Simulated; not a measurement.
# V_Rh (−3) in a 56-atom cell of MgRh2O4 (Fd-3m), part 2 of 2

How does the lattice of MgRh2O4 (Fd-3m) respond to V_Rh at charge −3, and which states lie at the filling edge? The model is a cell of 56 host atoms with 1 Rh taken out.

Plane-wave PAW DFT, PBEsol; relaxation and single points of a defect supercell at fixed charge in a uniform background.

So far: The starting structure; Relaxation, PBEsol.

## Step 3: Single point on the relaxed structure

Level of this step: plane-wave PAW DFT, PBEsol; single point of a charged defect supercell on the structure relaxed with PBEsol.

This run also reports how far each state near the gap is spread.

Contents of qm3.point/input.yaml:

```yaml
crystal:
  checkpoint: "../qm3.relax.run"
  host: checkpoint
total_charge: -3
basis:
  ecutwfc: 420
  xc_grid: 2
hamiltonian:
  xc: pbesol
kpoints:
  mp_grid: { grid: [1, 1, 1] }
scf:
  occupations: { method: fermi_dirac, width: 0.01 }
  max_iter: 60
output:
  forces: true
  eigenvalues: true
  charged_corrections:
    epsilon: 7.23
    static_epsilon: 10.77
    defect_position: [0.375, 0.125, 0.375]
  eigenstates: { localisation: true }
  populations: true
checkpoint:
  read: "../qm3.relax.run"
  write: "../qm3.point.run"
  compress: false
  write_wavefunctions: false
  write_every: 100000
```

Launch:

```bash
> dft run input.yaml --threads 4 --pin off --max-ram 6594MiB --backend cpu --events-out ev --progress --plain --runs-dir out
```

Numbers of over 12 decimals in the logs are rounded to 6 here.

What it wrote:

```text
[...]
crystal.checkpoint: the structure is that of <dir>, a `relax` run, at its step 5: its result, under pbesol at a charge of -3 e; 55 atoms read, 0 with a starting moment; crystal.structure_sha256 for this input is
[...]
Crystal: 55 atoms, lattice volume = 619.914 Å³
Basis set: ecut = 420 eV, 12149 PW (Γ), exchange–correlation on 120×120×120 points (8 copies of the dense FFT grid, shifted against one another)
Bands: 320, of which v1, the nominal top of the filled ones, is band 265 counted from 1 (264 counted from 0)
Symmetry: 1 space group operations
[...]
k-points: 1
[...]
Stability of the state it starts from, as read at its close in the unpolarized treatment: not read negative (Ritz values of 1 − χ₀K, real part plus size of imaginary part, from 1.0 to 1.1, by its mixing steps under no symmetry)
[...]
iter 1 solved again at ethr=1.59e-10 eV; its pass at ethr=3.10e-3 eV (dr2=8.43e-7 eV) is discarded
[...]
SCF iter   4: F=-128277.448819 eV  HF=-128277.448819 eV  |F-HF|=3.91e-8  |Δ(HF+E_count)|=   6.20e-9  Δρ=3.38e-6  dr2=5.96e-8  ethr=1.89e-11  ⟨swp⟩=3.0  Hψ=762  notcnv=0
SCF 1 converged in 4 iterations: F = -128277.448819 eV  dr2 = 5.96e-8
[...]
SCF converged after 4 iterations
Free energy (F): -128277.448819 eV
[...]
Internal energy: -128277.448811 eV  (E = F + TS)
E sigma→0 (E₀):  -128277.448815 eV
Entropy (-TS):   -0.000009 eV (-0.000 meV/atom)
Fermi energy:    12.342580 eV
[...]
--- Forces (eV/Å), atoms counted from 1 ---
  atom   1  Mg     0.00020779    -0.00095957     0.00017100
  atom   2  Mg    -0.00005747    -0.00009046     0.00030717
  [... 7 atoms left out ...]
  atom  10  Rh     0.00565780     0.00430478    -0.00209006
  [... 5 atoms left out ...]
  atom  16  Rh     0.00424073    -0.00485427    -0.00481365
  [... 2 atoms left out ...]
  atom  19  Rh    -0.00473114     0.00387115     0.00451498
  [... 2 atoms left out ...]
  atom  22  Rh    -0.00438249    -0.00466477    -0.00248185
  [... 5 atoms left out ...]
  atom  28  O     -0.00241723    -0.00179090     0.00071283
  [... 3 atoms left out ...]
  atom  32  O      0.00269903     0.00319958     0.00091125
  [... 3 atoms left out ...]
  atom  36  O      0.00256530    -0.00127523    -0.00328408
  [... 4 atoms left out ...]
  atom  41  O     -0.00140216    -0.00322803    -0.00091507
  [... 2 atoms left out ...]
  atom  44  O     -0.00248766     0.00124478     0.00212465
  [... 9 atoms left out ...]
  atom  54  O      0.00308782     0.00190437    -0.00116004
  [... 1 atom left out ...]
  max |Σ_I F_I| component: 1.33e-5 eV/Å
--- Charged-cell corrections in eV (Makov–Payne, q = -3.000 e, ε = 7.230 of the electrons, 10.770 with the ions) ---
[...]
E_corr1          = +2.982317  (monopole, q²α_M/2εL)
  F Makov-Payne    = n/a  (the rows are of the electrons' constant alone; dft place-levels tells what screens the charge)
[...]
--- Band table (eV) ---
[...]
--- Löwdin populations: 55 sites ---
  site symbol       q [e]
     0     Mg      8.4213
     1     Mg      8.4213
  [... 7 atoms left out ...]
     9     Rh     16.0110
  [... 5 atoms left out ...]
    15     Rh     16.0110
  [... 2 atoms left out ...]
    18     Rh     16.0110
  [... 2 atoms left out ...]
    21     Rh     16.0110
  [... 5 atoms left out ...]
    27      O      6.8968
  [... 3 atoms left out ...]
    31      O      6.8968
  [... 3 atoms left out ...]
    35      O      6.8967
  [... 4 atoms left out ...]
    40      O      6.8968
  [... 2 atoms left out ...]
    43      O      6.8968
  [... 9 atoms left out ...]
    53      O      6.8968
  [... 1 atom left out ...]
  spilling = 0.004816 (of n_electrons = 530.000000)
```

Run time: 4 s. Hardware: 4 threads of Arm Neoverse V2, shared host; peak memory 0.86 GiB; 14 s of CPU time.

The column dr2 measures how far the density is from self-consistency, as an energy; F and HF (Harris–Foulkes) agree once it is small.

States next to the filling edge at the first k-point, on the run's own zero (eigenstates.tsv). The participation number counts the atoms that a state is spread over, of 55; bands count from 0.

```tsv
spin	band	energy (eV)	occupation	participation	largest share on	share
both	259	11.435	2.00	22.4	Rh13	0.12
both	260	11.435	2.00	22.4	Rh15	0.11
both	261	11.498	2.00	15.1	Rh9	0.13
both	262	11.498	2.00	15.1	Rh20	0.11
both	263	11.893	2.00	13.9	Rh9	0.10
both	264	12.233	2.00	21.6	Rh9	0.07
both	265	12.457	0.00	23.0	Rh13	0.10
both	266	12.461	0.00	32.5	Rh11	0.05
both	267	12.671	0.00	30.1	Rh17	0.07
both	268	12.671	0.00	30.1	Rh11	0.07
both	269	12.742	0.00	25.6	Rh21	0.09
```

Under PBEsol at the zone centre alone, the highest filled state is spread over 22 of 55 atoms, and the lowest empty one, 0.22 eV above it, is spread over 23 of 55 atoms.

Valence electrons by atom (Löwdin), nearest atoms first, with the excess over far atoms of the same element, which can also hold differences between inequivalent host sites (the log counts sites from 0):

```tsv
atom	distance from the centre (Å)	electrons	excess
O44	2.28	6.897	0.047
O54	2.28	6.897	0.047
O41	2.28	6.897	0.047
O32	2.29	6.897	0.047
O28	2.29	6.897	0.047
O36	2.29	6.897	0.047
Rh22	3.00	16.011	-0.062
Rh10	3.00	16.011	-0.062
```

From the caveats of place-levels on the PBEsol run of this state at the zone centre alone, each cut to its opening words:

- charge −3: how wide its charge is, is not read beside other atoms or cores, and a band state would take no correction
- charge −3: its only k-point is the zone centre, where a defect's energies can be off by tenths of an eV or more
- charge −3: a band-filling correction moves a carrier to the host's band edge, which changes its energy by -0.398 eV
- charge −3: its displacements don't fall off away from the defect: farther atoms stand 0.03 Å off the host's places

## Step 4: Summary of results

```json
{
  "charge": "−3",
  "total moment": "none, the run has no spin polarisation",
  "energy gained in the first finished relaxation of this state as set up": "2.82 eV, from the randomly displaced start",
  "largest displacement from the ideal sites": "0.25 Å",
  "atoms nearest to the centre": "O 2.28, O 2.28, O 2.28, O 2.29, O 2.29, O 2.29 Å",
  "highest filled state at the first k-point": "spread over 22 of 55 atoms",
  "lowest empty state at the first k-point": "0.22 eV above it, spread over 23 of 55 atoms"
}
```

What this shows: At charge −3 the cell relaxes by 2.82 eV from its start (a figure that depends in part on that start) in its first finished relaxation; after the last one (PBEsol) atoms stand up to 0.25 Å from the ideal sites; at the first k-point the highest filled state is spread over 22 of 55 atoms and the lowest empty one lies 0.22 eV above it. place-levels (PBEsol) holds charge −3 at 0 μB, and puts (−2/−3) at 1.05 eV (with band filling) above the valence top, with a gap of 1.05 eV. The energy fell by 2.823 eV from the randomly displaced start; against the sites as typed, O28 ends farthest off, by 0.25 Å, once the mean shift is taken out. Under PBEsol at the zone centre alone, the place-levels run that reads this state adds a band-filling term of -0.40 eV, which it does where it finds carriers beyond a band edge of the host. Limits: sampling at the zone centre alone can move energies of charged and open-shell states by tenths of an eV or more in cells of this size; the images are only 8.5 Å apart; PBEsol makes the gap too small and tends to spread out bound carriers; spin–orbit coupling, which can matter with heavy atoms, is left out.

[Logs are printed without paths, hosts, clocks, repeated set-up lines and the standing remarks that a program may print on its own settings, such as how far it seeks lower states.]

[Hosts, paths, dates, database ids (printed as entryN), source tags and the programs' standing remarks are cut or masked in the printed files.]

[A defect's name tells the site on which it was built; relaxed atoms can leave that site.]

[For some hosts the program warned that the k-mesh of the response run may be too coarse for force constants and the static dielectric constant; such warnings are not shown here.]
